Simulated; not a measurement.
## MoS2 (layers cut from the bulk crystal): the gap up the ladder of methods

Aim: the gap of MoS2 (layers cut from the bulk crystal) at several levels of theory on one structure, with the time that each takes.

Method: density functionals, hybrids and G0W0, plane waves, PAW.

This is a report of a sequence of runs, with most program output left out.

## Step 1: The structure

The cell holds 9 atoms: 6 S and 3 Mo. Its edges and angles: a = 3.116 Å, b = 3.116 Å, c = 52.600 Å, α = 90.0°, β = 90.0°, γ = 120.0°. It derives from MoS2. Regions: layer 1, 3 atoms (2 S and 1 Mo); layer 2, 3 atoms (2 S and 1 Mo); layer 3, 3 atoms (2 S and 1 Mo). Vacuum lies along c.

The structure was relaxed with PBEsol-D3(BJ). At the settings of the band run the largest force is still 0.10 eV/Å. The runs that relaxed it are not among those shown. The default PAW set here is soft_2. Its files were made with PBE. The Coulomb interaction is cut off across the vacuum.

## Step 2: PBEsol on the 9×9×1 mesh

Levels along a band path and on the mesh show where this functional puts the band edges.

This step: DFT, PBEsol, plane waves, PAW.

The input, input.yaml:

```yaml
crystal:
  lattice:
    - [3.1158716118, 0.0, 0.0]
    - [-1.5579358059, 2.6984239707, 0.0]
    - [0.0, 0.0, 52.6]
  atoms:
    - { symbol: S, position: [0.75, 0.25, 0.3600360148] }
    - { symbol: Mo, position: [0.0833333333, 0.9166666667, 0.3897436905] }
    - { symbol: S, position: [0.75, 0.25, 0.4194346753] }
    - { symbol: S, position: [0.0833333333, 0.9166666667, 0.4703538471] }
    - { symbol: Mo, position: [0.4166666667, 0.5833333333, 0.4999636025] }
    - { symbol: S, position: [0.0833333333, 0.9166666667, 0.529649471] }
    - { symbol: S, position: [0.4166666667, 0.5833333333, 0.5805773126] }
    - { symbol: Mo, position: [0.75, 0.25, 0.6102250258] }
    - { symbol: S, position: [0.4166666667, 0.5833333333, 0.6399639852] }
  periodic: [true, true, false]
kpoints:
  mp_grid: { grid: [9, 9, 1] }
  band_path:
    path:
      - [0, 0, 0]
      - [0.5, 0, 0]
      - [0.3333333333333, 0.3333333333333, 0]
      - [0, 0, 0]
    npoints: 10
hamiltonian:
  xc: pbesol
scf:
  occupations: { method: fermi_dirac, width: 0.02 }
  n_extra_bands: 7
output:
  eigenvalues: true
  forces: true
  stress: true
  write_density: true
  write_potential: true
  elf: true
  volumetric_format: npy
```

On the command line:

```bash
$ dft run input.yaml --threads 3 --pin off --max-ram 92160MiB --backend cuda --events-out ev --progress --plain --runs-dir out --devices 1 --max-vram 13GiB
```

It took 12 s on 1 × NVIDIA H100 80GB HBM3 (shared by 6 runs) with 3 threads of AMD EPYC 7R13 (Zen 3), shared host; peak memory 1.1 GiB.

Numbers from this step:

| Property | Result |
| --- | --- |
| filled bands | 39 |
| gap | 0.7479 eV |
| valence top at | Γ |
| conduction bottom at | k = (0.167, 0.167, 0.000) |
| least direct gap | 1.652 eV |
| cell height | 52.60 Å |
| thickness between outer atoms | 14.72 Å |
| ionisation potential (top face) | 5.189 eV |
| electron affinity (top face) | 4.441 eV |

Over mesh and path the gap is 0.748 eV, from k = Γ to k = (0.167, 0.167, 0.000). The least direct gap found is 1.652 eV, at k = (0.333, 0.333, 0.000). On the 9×9×1 mesh alone the same run gives 0.821 eV, so that mesh misses an edge of PBEsol: 0.821 − 0.748 = +0.073 eV.

## Step 3: PBEsol+SOC on the 9×9×1 mesh

This run has two-component orbitals with spin-orbit coupling.

This step: DFT, PBEsol with spin-orbit coupling, plane waves, PAW.

Changes to input.yaml since step 2:

```diff
@@ -20,7 +20,7 @@
     path:
-      - [0, 0, 0]
-      - [0.5, 0, 0]
-      - [0.3333333333333, 0.3333333333333, 0]
-      - [0, 0, 0]
-    npoints: 10
+      - [0.0, 0.0, 0.0]
+      - [0.5, 0.0, 0.0]
+      - [0.3333333333, 0.3333333333, 0.0]
+      - [0.1666666667, 0.1666666667, 0.0]
+    npoints: 1
 hamiltonian:
@@ -29,3 +29,6 @@
   occupations: { method: fermi_dirac, width: 0.02 }
-  n_extra_bands: 7
+  n_extra_bands: 14
+magnetization:
+  noncollinear: true
+  spin_orbit: true
 output:
```

The job ended after 19 s (1 × NVIDIA H100 80GB HBM3 (shared by 6 runs) with 3 threads; peak memory 1.5 GiB; 23 s of CPU time).

Numbers from this step:

```
gap                             : 0.7249 eV
valence top at                  : Γ
conduction bottom at            : k = (0.167, 0.167, 0.000)
least direct gap                : 1.575 eV
cell height                     : 52.60 Å
thickness between outer atoms   : 14.72 Å
ionisation potential (top face) : 5.185 eV
electron affinity (top face)    : 4.460 eV
```

Over mesh and listed points the gap is 0.725 eV, from k = Γ to k = (0.167, 0.167, 0.000). The least direct gap found is 1.575 eV, at k = (0.333, 0.333, 0.000). On the 9×9×1 mesh alone the same run gives 0.799 eV, so that mesh misses an edge of PBEsol+SOC: 0.799 − 0.725 = +0.074 eV. PBEsol+SOC against PBEsol: 0.725 − 0.748 = −0.023 eV, with the same mesh, set of files (read in its fully relativistic form for the spin-orbit run) and cutoff, and both edges at the same k points. The spin-orbit run sees mesh and listed points alone, so its gap is an upper bound: the coupling can move an edge off these points, the more so as this crystal has no centre of inversion, and the change over the zone, its sign included where it is small, is not known.

## Step 4: HSE06 on the 9×9×1 mesh

HSE06 mixes in a quarter of exact exchange at short range.

This step: DFT, HSE06, plane waves, PAW.

Changes to input.yaml since step 3:

```diff
@@ -26,13 +26,8 @@
 hamiltonian:
-  xc: pbesol
+  xc: hse06
 scf:
-  occupations: { method: fermi_dirac, width: 0.02 }
-  n_extra_bands: 14
-magnetization:
-  noncollinear: true
-  spin_orbit: true
+  occupations: { method: fixed }
+  n_extra_bands: 7
 output:
   eigenvalues: true
-  forces: true
-  stress: true
   write_density: true
```

The job ended after 1.7 min (1 × NVIDIA H100 80GB HBM3 (shared by 6 runs) with 3 threads; peak memory 2.8 GiB).

This step gave:

- gap: 1.337 eV
- valence top at: Γ
- conduction bottom at: k = (0.167, 0.167, 0.000)
- least direct gap: 2.146 eV
- ionisation potential (top face): 5.566 eV
- electron affinity (top face): 4.229 eV
- exact-exchange fraction: 0.25

Over mesh and listed points the gap is 1.337 eV, from k = Γ to k = (0.167, 0.167, 0.000). The least direct gap found is 2.146 eV, at k = (0.333, 0.333, 0.000). On the 9×9×1 mesh alone the same run gives 1.397 eV, so that mesh misses an edge of HSE06: 1.397 − 1.337 = +0.060 eV. HSE06 against PBEsol: 1.337 − 0.748 = +0.589 eV, with the same mesh, files and cutoff, and both edges at the same k points. The program's warnings for this run: metallic iterate; xc potential rough in thin density.

## Step 5: G0W0@PBEsol, 9×9×1 mesh, 588 empty bands, screening to 70 eV

G0W0 replaces the xc potential by a self-energy built once from the orbitals of the start. Levels are corrected in the window of bands that the input names, at points of the mesh.

This step: G0W0 on PBEsol, plane waves, PAW.

Changes to input.yaml since step 4:

```diff
@@ -18,19 +18,12 @@
   mp_grid: { grid: [9, 9, 1] }
-  band_path:
-    path:
-      - [0.0, 0.0, 0.0]
-      - [0.5, 0.0, 0.0]
-      - [0.3333333333, 0.3333333333, 0.0]
-      - [0.1666666667, 0.1666666667, 0.0]
-    npoints: 1
 hamiltonian:
-  xc: hse06
+  xc: pbesol
 scf:
   occupations: { method: fixed }
-  n_extra_bands: 7
-output:
-  eigenvalues: true
-  write_density: true
-  write_potential: true
-  elf: true
-  volumetric_format: npy
+  convergence: { dr2_threshold: 1.0e-10 }
+gw:
+  n_empty_bands: 588
+  ecut_chi: 70.0
+  qp_bands: [v3, c3]
+  qp_kpoints: band_edges
+  screening: { model: contour_deformation }
```

Run time: 3.6 min. Hardware: 1 × NVIDIA H100 80GB HBM3 (shared by 6 runs) with 3 threads; peak memory 3.2 GiB; 5.6 min of CPU time.

Numbers from this step:

| Property | Result |
| --- | --- |
| bands summed | 627 |
| plane waves in the screening matrix | 587 |
| G0W0 gap over the corrected points | 1.289 eV |
| k of the valence top | 0, 0, 0 |
| k of the conduction bottom | 0.1111, 0.2222, 0 |
| starting gap on the mesh | 0.8211 eV |
| Z at the valence top | 0.7443 |
| Z at the conduction bottom | 0.7465 |
| least direct G0W0 gap over the corrected points | 2.210 eV |

Over 10 of 12 irreducible mesh points the G0W0 gap is 1.289 eV, from k = Γ to k = (0.111, 0.222, 0.000). The PBEsol gap of this run on the mesh is 0.821 eV. The two states that bound the G0W0 gap lie that far apart at the start, so the correction of the gap is 1.289 − 0.821 = +0.468 eV.

## Step 6: Gap and time by level

Each gap is the least one over the points named; times are wall times on shared hosts, not benchmarks. A G0W0 time includes the run's own self-consistent start. Runs with listed points see these and the mesh alone, so an edge that moves elsewhere is missed. Rows marked * are further runs, not shown as steps, whose inputs differ from the G0W0 step on the same start in the columns given; solver thresholds can differ too.

```csv
level,mesh,"files, cutoff","bands summed, screening",points,gap (eV),valence top,conduction bottom,least direct gap (eV),time
PBEsol,9×9×1,"soft_2 PAW, 420 eV",-,mesh and path,0.748,Γ,"(0.167, 0.167, 0.000)",1.652,12 s
PBEsol+SOC,9×9×1,"soft_2 PAW, 420 eV",-,mesh and listed points,0.725,Γ,"(0.167, 0.167, 0.000)",1.575,19 s
HSE06,9×9×1,"soft_2 PAW, 420 eV",-,mesh and listed points,1.337,Γ,"(0.167, 0.167, 0.000)",2.146,1.7 min
G0W0@PBEsol*,9×9×1,"soft_2 PAW, 420 eV","274, 38 eV",10 of 12 irreducible mesh points,1.234,Γ,"(0.111, 0.222, 0.000)",2.234,96 s
G0W0@PBEsol,9×9×1,"soft_2 PAW, 420 eV","627, 70 eV",10 of 12 irreducible mesh points,1.289,Γ,"(0.111, 0.222, 0.000)",2.210,3.6 min
```

## Step 7: What came out

| Item | Value |
| --- | --- |
| PBEsol, over mesh and path | 0.748 eV |
| PBEsol+SOC, over mesh and listed points | 0.725 eV |
| HSE06, over mesh and listed points | 1.337 eV |
| G0W0@PBEsol (627 bands, 9×9×1), over 10 of 12 irreducible mesh points | 1.289 eV |
| known limits | finite bands, screening cutoff and k mesh; no spin-orbit coupling in G0W0; screening cutoff under 40 eV in some runs |

The rows run from 0.725 eV (PBEsol+SOC) to 1.337 eV (HSE06). They differ in bands and screening cutoff of G0W0 and the points over which the gap was sought as well as in level, so only pairs that share these are like for like. PBEsol+SOC against PBEsol: 0.725 − 0.748 = −0.023 eV, with the same mesh, set of files (read in its fully relativistic form for the spin-orbit run) and cutoff, and both edges at the same k points. The spin-orbit run sees mesh and listed points alone, so its gap is an upper bound: the coupling can move an edge off these points, the more so as this crystal has no centre of inversion, and the change over the zone, its sign included where it is small, is not known. HSE06 against PBEsol: 1.337 − 0.748 = +0.589 eV, with the same mesh, files and cutoff, and both edges at the same k points. G0W0@PBEsol (627 bands, 9×9×1) moves the gap of its own start on the mesh by 1.289 − 0.821 = +0.468 eV, between the same two levels. Over mesh and path, PBEsol puts the conduction bottom at k = (0.167, 0.167, 0.000), where no G0W0 correction was computed. The G0W0 gap over the whole zone is therefore not known from this run; at its settings it can only be equal to or under the 1.289 eV found, and no correction is carried over from another point. For the start itself the gap is 0.748 eV over mesh and path and 0.821 eV on the mesh of the G0W0 run. What spin-orbit coupling does to the G0W0 levels was not computed, so no sum with the G0W0 gap is formed. For G0W0@PBEsol: from 274 bands and 38 eV to 627 bands and 70 eV the gap moves by 1.289 − 1.234 = +0.055 eV; bands and screening cutoff rise together, so their parts are not told apart. Two runs can't test a law of convergence, so the limit is not known. The G0W0 runs are scalar-relativistic. No pair of G0W0 runs that differ in the mesh alone is shown (9×9×1 is a supercell whose nearest images lie 28 Å apart), so the error from the mesh is not known here. G0W0 is shown with one set of atomic data (soft_2 PAW), so the error from the files is not known here. A screening cutoff under 40 eV is crude: G0W0@PBEsol with 274 bands at 38 eV.

[Paths, hosts, dates, memory and timing lines, banners, echoed tables and standing remarks are left out of the program output.]

[Logs are printed without paths, hosts, clocks, repeated set-up lines and the standing remarks that a program may print on its own settings, such as how far it seeks lower states.]

[Runs of the session that timed out or met a known fault of the program may be left out.]

[Cells called generated may have been cut or substituted from an entry of the Crystallography Open Database or the Materials Project.]

[Hosts, paths, dates, database ids (printed as entryN), source tags and the programs' standing remarks are cut or masked in the printed files.]
